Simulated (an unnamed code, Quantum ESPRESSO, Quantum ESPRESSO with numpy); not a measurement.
# ScF3: band edges in two programs, part 3 of 4

Wanted: the same band-edge quantities of ScF3 from two programs at one cell.

Quantum ESPRESSO 7.5 and the unnamed code; DFT LDA, scalar-relativistic, plane waves, PseudoDojo norm-conserving pseudopotentials.

So far, gap on the ground-state mesh (eV): step 2 (ground state, Quantum ESPRESSO) 6.40.

### Step 5. Transport from the interpolated bands, Quantum ESPRESSO

Boltzmann transport with one relaxation time: doping only moves the chemical potential, and τ drops out of the Seebeck and Hall coefficients.

This step: DFT LDA, scalar-relativistic, plane waves, PseudoDojo norm-conserving pseudopotentials (Quantum ESPRESSO with numpy post-processing).

Numbers from this step:

```
hole density-of-states mass at 300 K     : 16.8 m_e, all valleys
electron density-of-states mass at 300 K : 6.4 m_e, all valleys; rough where light
gap used                                 : 6.397 eV
```

Mean of the diagonal. Seebeck coefficient against n-type doping:

| n-type doping (cm^-3) | 300 K (μV/K) | 600 K (μV/K) | 900 K (μV/K) |
| --- | --- | --- | --- |
| 1.0e17 | -932 | -1003 | -1040 |
| 1.0e18 | -734 | -804 | -841 |
| 3.0e18 | -640 | -710 | -747 |
| 1.0e19 | -536 | -606 | -643 |
| 3.0e19 | -442 | -511 | -548 |
| 1.0e20 | -339 | -408 | -445 |
| 3.0e20 | -247 | -314 | -350 |
| 1.0e21 | -151 | -212 | -247 |

Mean of the diagonal. Table of Seebeck coefficient by p-type doping:

| p-type doping (cm^-3) | 300 K (μV/K) | 600 K (μV/K) | 900 K (μV/K) |
| --- | --- | --- | --- |
| 1.0e17 | 1018 | 1076 | 1111 |
| 1.0e18 | 820 | 878 | 912 |
| 3.0e18 | 725 | 783 | 818 |
| 1.0e19 | 621 | 680 | 714 |
| 3.0e19 | 526 | 585 | 619 |
| 1.0e20 | 423 | 481 | 515 |
| 3.0e20 | 328 | 386 | 421 |
| 1.0e21 | 225 | 283 | 317 |

Settings: bands on 14×14×14 points, 832 star functions (5 a point), sums on 88×88×88; no shift of the gap.

### Step 6. Deformation potentials, Quantum ESPRESSO

Levels of different cells share no zero. Differences between bands need none; single edges are taken against the potential at the nuclei and a deep semicore band.

Numbers from this step:

```
bulk modulus                            : 107.2 GPa
conduction volume potential             : 1.804 eV, from the deepest semicore band
valence volume potential                : 6.817 eV, from the deepest semicore band
C11                                     : 282.4 GPa
C12                                     : 19.4 GPa
C44                                     : 18 GPa
effective acoustic potentials           : 1.8 eV, electrons, as the scattering model takes them: the volume part, with a shear part where a uniaxial potential or b and d were obtained; below cubic symmetry the r.m.s. over the strain directions that were run, each counted once
volume deformation potential of the gap : -5.013 eV, dE_gap/dlnV
pressure coefficient of the gap         : 46.8 meV/GPa
```

Central differences at +-0.01; hydro per unit volume strain; trig: xy = yz = xz; mean over a degenerate set; potential at the nuclei: smooth potential under a Gaussian of 0.2 Å, mean over atoms; neither reference gives absolute potentials. Deformation, by row:

| strain | band | point | kx (Å⁻¹) | ky (Å⁻¹) | kz (Å⁻¹) | dE/d(strain), from the electrostatic potential at the nuclei (eV) | the same from the deepest semicore band (eV) | lowest branch less the mean (eV) | highest branch less the mean (eV) |
| --- | --- | --- | --- | --- | --- | --- | --- | --- | --- |
| hydro | conduction | Γ | 0 | 0 | 0 | -3.109 | 1.804 | 0 | 0 |
| hydro | valence | R | -0.791 | -0.791 | -0.791 | 1.904 | 6.817 | 0 | 0 |
| zz | conduction | Γ | 0 | 0 | 0 | -3.107 | 1.809 | -0.338 | 0.169 |
| zz | valence | R | -0.791 | -0.791 | -0.791 | 1.904 | 6.82 | -3.327 | 1.664 |
| trig | conduction | Γ | 0 | 0 | 0 | -0.004 | -0.009 | -0.21 | 0.406 |
| trig | valence | R | -0.791 | -0.791 | -0.791 | 0.006 | 0.002 | -0.146 | 0.073 |

One per cent more volume, by uniform scaling, moves the gap of 6.40 eV by -50 meV.

### Step 7. Zone-centre phonons and dielectric response, Quantum ESPRESSO

Polar scattering is set by the two dielectric constants and the longitudinal optical modes, which linear response at the zone centre gives.

This step: DFT LDA, scalar-relativistic, plane waves, PseudoDojo norm-conserving pseudopotentials (Quantum ESPRESSO 7.5).

Contents of ph.in:

```
phonons
&INPUTPH
  prefix = 'x'
  outdir = './tmp'
  fildyn = 'g.dyn'
  tr2_ph = 1.0d-16
  epsil  = .true.
/
0.000000000 0.000000000 0.000000000
```

Contents of scf.in:

```
&CONTROL
  calculation = 'scf'
  prefix      = 'x'
  outdir      = './tmp'
  pseudo_dir  = './pseudo'
  tprnfor     = .true.
  tstress     = .true.
/
&SYSTEM
  ibrav       = 0
  nat         = 4
  ntyp        = 2
  ecutwfc     = 84.0
  occupations = 'fixed'
  nbnd        = 18
/
&ELECTRONS
  conv_thr         = 1.0d-12
  mixing_beta      = 0.7
  electron_maxstep = 100
/
ATOMIC_SPECIES
 Sc     44.9559  Sc.upf
 F      18.9984  F.upf
CELL_PARAMETERS angstrom
     3.970288020    0.000000000    0.000000000
     0.000000000    3.970288020    0.000000000
     0.000000000    0.000000000    3.970288020
ATOMIC_POSITIONS crystal
 Sc     0.000000000   0.000000000   0.000000000
 F      0.500000000   0.000000000   0.000000000
 F      0.000000000   0.500000000   0.000000000
 F      0.000000000   0.000000000   0.500000000
K_POINTS automatic
 6 6 6 0 0 0
```

Launch:

```bash
$ OMP_NUM_THREADS=1 mpirun -n 4 ph.x -nk 4 -in ph.in > ph.out
```

The log of the run:

```text
[banner, memory and clock lines left out]
Program PHONON v.7.5

     ./tmp/x.save/

     IMPORTANT: XC functional enforced from input :
     Exchange-correlation= PW
                           (   1   4   0   0   0   0   0)
     Any further DFT definition will be discarded
     Please, verify this is what you really want

     G-vector sticks info

     Reading collected, re-writing distributed wavefunctions in ./tmp/

     Number and degeneracy of irreps per q-point
       N         xq(1)         xq(2)         xq(3)   N irreps
       1   0.000000000   0.000000000   0.000000000       4
        3   3   3   3

     Calculation of q =    0.0000000   0.0000000   0.0000000

     phonons

     bravais-lattice index     =            0
     lattice parameter (alat)  =       7.5028  a.u.
     unit-cell volume          =     422.3404 (a.u.)^3
     number of atoms/cell      =            4
     number of atomic types    =            2
     kinetic-energy cut-off    =      84.0000  Ry
     charge density cut-off    =     336.0000  Ry
     convergence threshold     =      1.0E-16
     beta                      =       0.7000
     number of iterations used =            4
     Exchange-correlation= PW
                           (   1   4   0   0   0   0   0)

     celldm(1)=    7.50276  celldm(2)=    0.00000  celldm(3)=    0.00000
     celldm(4)=    0.00000  celldm(5)=    0.00000  celldm(6)=    0.00000

     crystal axes: (cart. coord. in units of alat)
               a(1) = (  1.0000  0.0000  0.0000 )
               a(2) = (  0.0000  1.0000  0.0000 )
               a(3) = (  0.0000  0.0000  1.0000 )

     reciprocal axes: (cart. coord. in units 2 pi/alat)
               b(1) = (  1.0000  0.0000  0.0000 )
               b(2) = (  0.0000  1.0000  0.0000 )
               b(3) = (  0.0000  0.0000  1.0000 )

     Atoms inside the unit cell:

     Cartesian axes

     site n.  atom      mass           positions (alat units)
        1  Sc     44.9559   tau(    1) = (    0.00000    0.00000    0.00000  )
        2  F      18.9984   tau(    2) = (    0.50000    0.00000    0.00000  )
        3  F      18.9984   tau(    3) = (    0.00000    0.50000    0.00000  )
        4  F      18.9984   tau(    4) = (    0.00000    0.00000    0.50000  )

     Computing dynamical matrix for
                    q = (   0.0000000   0.0000000   0.0000000 )

     49 Sym.Ops. (with q -> -q+G )

     G cutoff =  479.0946  (  43819 G-vectors)     FFT grid: ( 45, 45, 45)
     number of k points=    20
                       cart. coord. in units 2pi/alat
        k(    1) = (   0.0000000   0.0000000   0.0000000), wk =   0.0092593
        k(    2) = (   0.0000000   0.0000000   0.1666667), wk =   0.0555556
        k(    3) = (   0.0000000   0.0000000   0.3333333), wk =   0.0555556
        k(    4) = (   0.0000000   0.0000000  -0.5000000), wk =   0.0277778
        k(    5) = (   0.0000000   0.1666667   0.1666667), wk =   0.1111111
        k(    6) = (   0.0000000   0.1666667   0.3333333), wk =   0.2222222
        k(    7) = (   0.0000000   0.1666667  -0.5000000), wk =   0.1111111
        k(    8) = (   0.0000000   0.3333333   0.3333333), wk =   0.1111111
        k(    9) = (   0.0000000   0.3333333  -0.5000000), wk =   0.1111111
        k(   10) = (   0.0000000  -0.5000000  -0.5000000), wk =   0.0277778
        k(   11) = (   0.1666667   0.1666667   0.1666667), wk =   0.0740741
        k(   12) = (   0.1666667   0.1666667   0.3333333), wk =   0.2222222
        k(   13) = (   0.1666667   0.1666667  -0.5000000), wk =   0.1111111
        k(   14) = (   0.1666667   0.3333333   0.3333333), wk =   0.2222222
        k(   15) = (   0.1666667   0.3333333  -0.5000000), wk =   0.2222222
        k(   16) = (   0.1666667  -0.5000000  -0.5000000), wk =   0.0555556
        k(   17) = (   0.3333333   0.3333333   0.3333333), wk =   0.0740741
        k(   18) = (   0.3333333   0.3333333  -0.5000000), wk =   0.1111111
        k(   19) = (   0.3333333  -0.5000000  -0.5000000), wk =   0.0555556
        k(   20) = (  -0.5000000  -0.5000000  -0.5000000), wk =   0.0092593

     PseudoPot. # 1 for Sc read from file:
     ./pseudo/Sc.upf
     Pseudo is Norm-conserving + core correction, Zval = 11.0
     Using radial grid of 1622 points,  6 beta functions with:
                l(1) =   0
                l(2) =   0
                l(3) =   1
                l(4) =   1
                l(5) =   2
                l(6) =   2

     PseudoPot. # 2 for F  read from file:
     ./pseudo/F.upf
     Pseudo is Norm-conserving + core correction, Zval =  7.0
     Using radial grid of  824 points,  5 beta functions with:
                l(1) =   0
                l(2) =   0
                l(3) =   1
                l(4) =   1
                l(5) =   2

     Mode symmetry, O_h (m-3m)  point group:

     Electric field:
     Dielectric constant
     Born effective charges as d Force / d E

     Atomic displacements:
     There are    4 irreducible representations

     Representation     1      3 modes -  To be done

     Representation     2      3 modes -  To be done

     Representation     3      3 modes -  To be done

     Representation     4      3 modes -  To be done

     Alpha used in Ewald sum =   2.8000

     Electric Fields Calculation

      thresh= 1.000E-02 alpha_mix =  0.700 |ddv_scf|^2 =  1.797E-08

      thresh= 1.341E-05 alpha_mix =  0.700 |ddv_scf|^2 =  2.993E-09

      thresh= 5.471E-06 alpha_mix =  0.700 |ddv_scf|^2 =  5.027E-11

      thresh= 7.090E-07 alpha_mix =  0.700 |ddv_scf|^2 =  1.630E-12

      thresh= 1.277E-07 alpha_mix =  0.700 |ddv_scf|^2 =  1.883E-14

      thresh= 1.372E-08 alpha_mix =  0.700 |ddv_scf|^2 =  6.279E-17

     End of electric fields calculation

          Dielectric constant in cartesian axis

          (       2.266880611       0.000000000       0.000000000 )
          (       0.000000000       2.266880611       0.000000000 )
          (       0.000000000       0.000000000       2.266880611 )

          Effective charges (d Force / dE) in cartesian axis without acoustic sum rule applied (asr)

           atom    1  Sc    Mean Z*:        3.97476
      Ex  (        3.97476        0.00000        0.00000 )
      Ey  (        0.00000        3.97476        0.00000 )
      Ez  (        0.00000        0.00000        3.97476 )
           atom    2  F     Mean Z*:       -1.32468
      Ex  (       -2.69386        0.00000        0.00000 )
      Ey  (        0.00000       -0.64008        0.00000 )
      Ez  (        0.00000        0.00000       -0.64008 )
           atom    3  F     Mean Z*:       -1.32468
      Ex  (       -0.64008        0.00000        0.00000 )
      Ey  (        0.00000       -2.69386        0.00000 )
      Ez  (        0.00000        0.00000       -0.64008 )
           atom    4  F     Mean Z*:       -1.32468
      Ex  (       -0.64008        0.00000        0.00000 )
      Ey  (        0.00000       -0.64008        0.00000 )
      Ez  (        0.00000        0.00000       -2.69386 )

          Effective charges Sum: Mean:        0.00073
              0.00073        0.00000        0.00000
              0.00000        0.00073        0.00000
              0.00000        0.00000        0.00073

          Effective charges (d Force / dE) in cartesian axis with asr applied:
           atom    1  Sc    Mean Z*:        3.97457
      E*x (        3.97457        0.00000        0.00000 )
      E*y (        0.00000        3.97457        0.00000 )
      E*z (        0.00000        0.00000        3.97457 )
           atom    2  F     Mean Z*:       -1.32486
      E*x (       -2.69405        0.00000        0.00000 )
      E*y (        0.00000       -0.64026        0.00000 )
      E*z (        0.00000        0.00000       -0.64026 )
           atom    3  F     Mean Z*:       -1.32486
      E*x (       -0.64026        0.00000        0.00000 )
      E*y (        0.00000       -2.69405        0.00000 )
      E*z (        0.00000        0.00000       -0.64026 )
           atom    4  F     Mean Z*:       -1.32486
      E*x (       -0.64026        0.00000        0.00000 )
      E*y (        0.00000       -0.64026        0.00000 )
      E*z (        0.00000        0.00000       -2.69405 )

     Representation #   1 modes #   1   2   3

     Self-consistent Calculation

      thresh= 1.000E-02 alpha_mix =  0.700 |ddv_scf|^2 =  8.575E-07

      thresh= 9.260E-05 alpha_mix =  0.700 |ddv_scf|^2 =  5.054E-08

      thresh= 2.248E-05 alpha_mix =  0.700 |ddv_scf|^2 =  1.483E-09

      thresh= 3.851E-06 alpha_mix =  0.700 |ddv_scf|^2 =  1.482E-11

      thresh= 3.849E-07 alpha_mix =  0.700 |ddv_scf|^2 =  7.609E-14

      thresh= 2.758E-08 alpha_mix =  0.700 |ddv_scf|^2 =  1.503E-15

      thresh= 3.877E-09 alpha_mix =  0.700 |ddv_scf|^2 =  7.165E-18

     End of self-consistent calculation

     Convergence has been achieved

     Representation #   2 modes #   4   5   6

     Self-consistent Calculation

      thresh= 1.000E-02 alpha_mix =  0.700 |ddv_scf|^2 =  5.817E-07

      thresh= 7.627E-05 alpha_mix =  0.700 |ddv_scf|^2 =  5.831E-08

      thresh= 2.415E-05 alpha_mix =  0.700 |ddv_scf|^2 =  1.062E-09

[...]
End of self-consistent calculation

     Convergence has been achieved

     Representation #   3 modes #   7   8   9

     Self-consistent Calculation

[...]
thresh= 1.325E-08 alpha_mix =  0.700 |ddv_scf|^2 =  1.809E-16

      thresh= 1.345E-09 alpha_mix =  0.700 |ddv_scf|^2 =  1.576E-18

     End of self-consistent calculation

     Convergence has been achieved

     Representation #   4 modes #  10  11  12

     Self-consistent Calculation

      thresh= 1.000E-02 alpha_mix =  0.700 |ddv_scf|^2 =  3.413E-07

      thresh= 5.842E-05 alpha_mix =  0.700 |ddv_scf|^2 =  3.792E-10

      thresh= 1.947E-06 alpha_mix =  0.700 |ddv_scf|^2 =  1.310E-11

      thresh= 3.619E-07 alpha_mix =  0.700 |ddv_scf|^2 =  2.380E-13

      thresh= 4.878E-08 alpha_mix =  0.700 |ddv_scf|^2 =  1.694E-16

      thresh= 1.302E-09 alpha_mix =  0.700 |ddv_scf|^2 =  3.974E-18

     End of self-consistent calculation

     Convergence has been achieved

     Number of q in the star =    1
     List of q in the star:
          1   0.000000000   0.000000000   0.000000000

          Dielectric constant in cartesian axis

          (       2.266880611       0.000000000       0.000000000 )
          (       0.000000000       2.266880611       0.000000000 )
          (       0.000000000       0.000000000       2.266880611 )

          Effective charges (d Force / dE) in cartesian axis without acoustic sum rule applied (asr)

           atom    1  Sc    Mean Z*:        3.97476
      Ex  (        3.97476        0.00000        0.00000 )
      Ey  (        0.00000        3.97476        0.00000 )
      Ez  (        0.00000        0.00000        3.97476 )
           atom    2  F     Mean Z*:       -1.32468
      Ex  (       -2.69386        0.00000        0.00000 )
      Ey  (        0.00000       -0.64008        0.00000 )
      Ez  (        0.00000        0.00000       -0.64008 )
           atom    3  F     Mean Z*:       -1.32468
      Ex  (       -0.64008        0.00000        0.00000 )
      Ey  (        0.00000       -2.69386        0.00000 )
      Ez  (        0.00000        0.00000       -0.64008 )
           atom    4  F     Mean Z*:       -1.32468
      Ex  (       -0.64008        0.00000        0.00000 )
      Ey  (        0.00000       -0.64008        0.00000 )
      Ez  (        0.00000        0.00000       -2.69386 )

          Effective charges Sum: Mean:        0.00073
              0.00073        0.00000        0.00000
              0.00000        0.00073        0.00000
              0.00000        0.00000        0.00073

          Effective charges (d Force / dE) in cartesian axis with asr applied:
           atom    1  Sc    Mean Z*:        3.97457
      E*x (        3.97457        0.00000        0.00000 )
      E*y (        0.00000        3.97457        0.00000 )
      E*z (        0.00000        0.00000        3.97457 )
           atom    2  F     Mean Z*:       -1.32486
      E*x (       -2.69405        0.00000        0.00000 )
      E*y (        0.00000       -0.64026        0.00000 )
      E*z (        0.00000        0.00000       -0.64026 )
           atom    3  F     Mean Z*:       -1.32486
      E*x (       -0.64026        0.00000        0.00000 )
      E*y (        0.00000       -2.69405        0.00000 )
      E*z (        0.00000        0.00000       -0.64026 )
           atom    4  F     Mean Z*:       -1.32486
      E*x (       -0.64026        0.00000        0.00000 )
      E*y (        0.00000       -0.64026        0.00000 )
      E*z (        0.00000        0.00000       -2.69405 )

     Diagonalizing the dynamical matrix

     q = (    0.000000000   0.000000000   0.000000000 )

 **************************************************************************
     freq (    1) =      -0.235512 [THz] =      -7.855829 [cm-1]
     freq (    2) =      -0.235512 [THz] =      -7.855829 [cm-1]
     freq (    3) =      -0.235512 [THz] =      -7.855829 [cm-1]
     freq (    4) =       3.717743 [THz] =     124.010574 [cm-1]
     freq (    5) =       3.717743 [THz] =     124.010574 [cm-1]
     freq (    6) =       3.717743 [THz] =     124.010574 [cm-1]
     freq (    7) =       5.631108 [THz] =     187.833535 [cm-1]
     freq (    8) =       5.631108 [THz] =     187.833535 [cm-1]
     freq (    9) =       5.631108 [THz] =     187.833535 [cm-1]
     freq (   10) =      14.705726 [THz] =     490.530210 [cm-1]
     freq (   11) =      14.705726 [THz] =     490.530210 [cm-1]
     freq (   12) =      14.705726 [THz] =     490.530210 [cm-1]
 **************************************************************************

     Mode symmetry, O_h (m-3m)  point group:

     freq (   1-   3) =         -7.9  [cm-1]   --> T_1u G_15  G_4- I
     freq (   4-   6) =        124.0  [cm-1]   --> T_2u G_25  G_5-
     freq (   7-   9) =        187.8  [cm-1]   --> T_1u G_15  G_4- I
     freq (  10-  12) =        490.5  [cm-1]   --> T_1u G_15  G_4- I
```

ε∞:

```
2.27 0.00 0.00
0.00 2.27 0.00
0.00 0.00 2.27
```

Born charge (rows field, columns displacement), before the sum rule (e), principal values of the symmetric part by kind of site:

| atom | atoms with these values | low | middle | high | mean |
| --- | --- | --- | --- | --- | --- |
| Sc1 | 1 | 3.97 | 3.97 | 3.97 | 3.97 |
| F2 | 3 | -2.69 | -0.64 | -0.64 | -1.32 |

In full for Sc1:

```
3.97 0.00 0.00
0.00 3.97 0.00
0.00 0.00 3.97
```

Normalised displacements of the dynamical-matrix file; no sum rule. Modes at Γ, with each element's share of the kinetic energy (negative means imaginary):

| mode | frequency (cm⁻¹) | symmetry | Sc % | F % |
| --- | --- | --- | --- | --- |
| 1 | -7.9 | T_1u G_15 G_4- I | 44 | 56 |
| 2 | -7.9 | T_1u G_15 G_4- I | 44 | 56 |
| 3 | -7.9 | T_1u G_15 G_4- I | 44 | 56 |
| 4 | 124.0 | T_2u G_25 G_5- | 0 | 100 |
| 5 | 124.0 | T_2u G_25 G_5- | 0 | 100 |
| 6 | 124.0 | T_2u G_25 G_5- | 0 | 100 |
| 7 | 187.8 | T_1u G_15 G_4- I | 36 | 64 |
| 8 | 187.8 | T_1u G_15 G_4- I | 36 | 64 |
| 9 | 187.8 | T_1u G_15 G_4- I | 36 | 64 |
| 10 | 490.5 | T_1u G_15 G_4- I | 20 | 80 |
| 11 | 490.5 | T_1u G_15 G_4- I | 20 | 80 |
| 12 | 490.5 | T_1u G_15 G_4- I | 20 | 80 |

Displacements in mode 4 (124.0 cm⁻¹), the largest set to 1:
```
Sc1  0.00  0.00  0.00
F2   0.00 -0.06 -1.00
F3  -0.18  0.00  1.00
F4   0.18  0.06  0.00
```

Displacements in mode 10 (490.5 cm⁻¹), the largest set to 1:
```
Sc1  0.33 -0.06  0.00
F2  -1.00 -0.02  0.00
F3   0.11  0.19  0.00
F4   0.11 -0.02  0.00
```

The ε∞ is isotropic, 2.27. Mean Born charge (rows field, columns displacement), before the sum rule: Sc1 3.97, F2 -1.32 e.

(Continued in part 4 of 4.)

[Launcher and loader lines and one remark on files are left out of these logs.]

[Logs are printed without paths, hosts, clocks, repeated set-up lines and the standing remarks that a program may print on its own settings, such as how far it seeks lower states.]

[Hosts, paths, dates, database ids (printed as entryN), source tags and the programs' standing remarks are cut or masked in the printed files.]
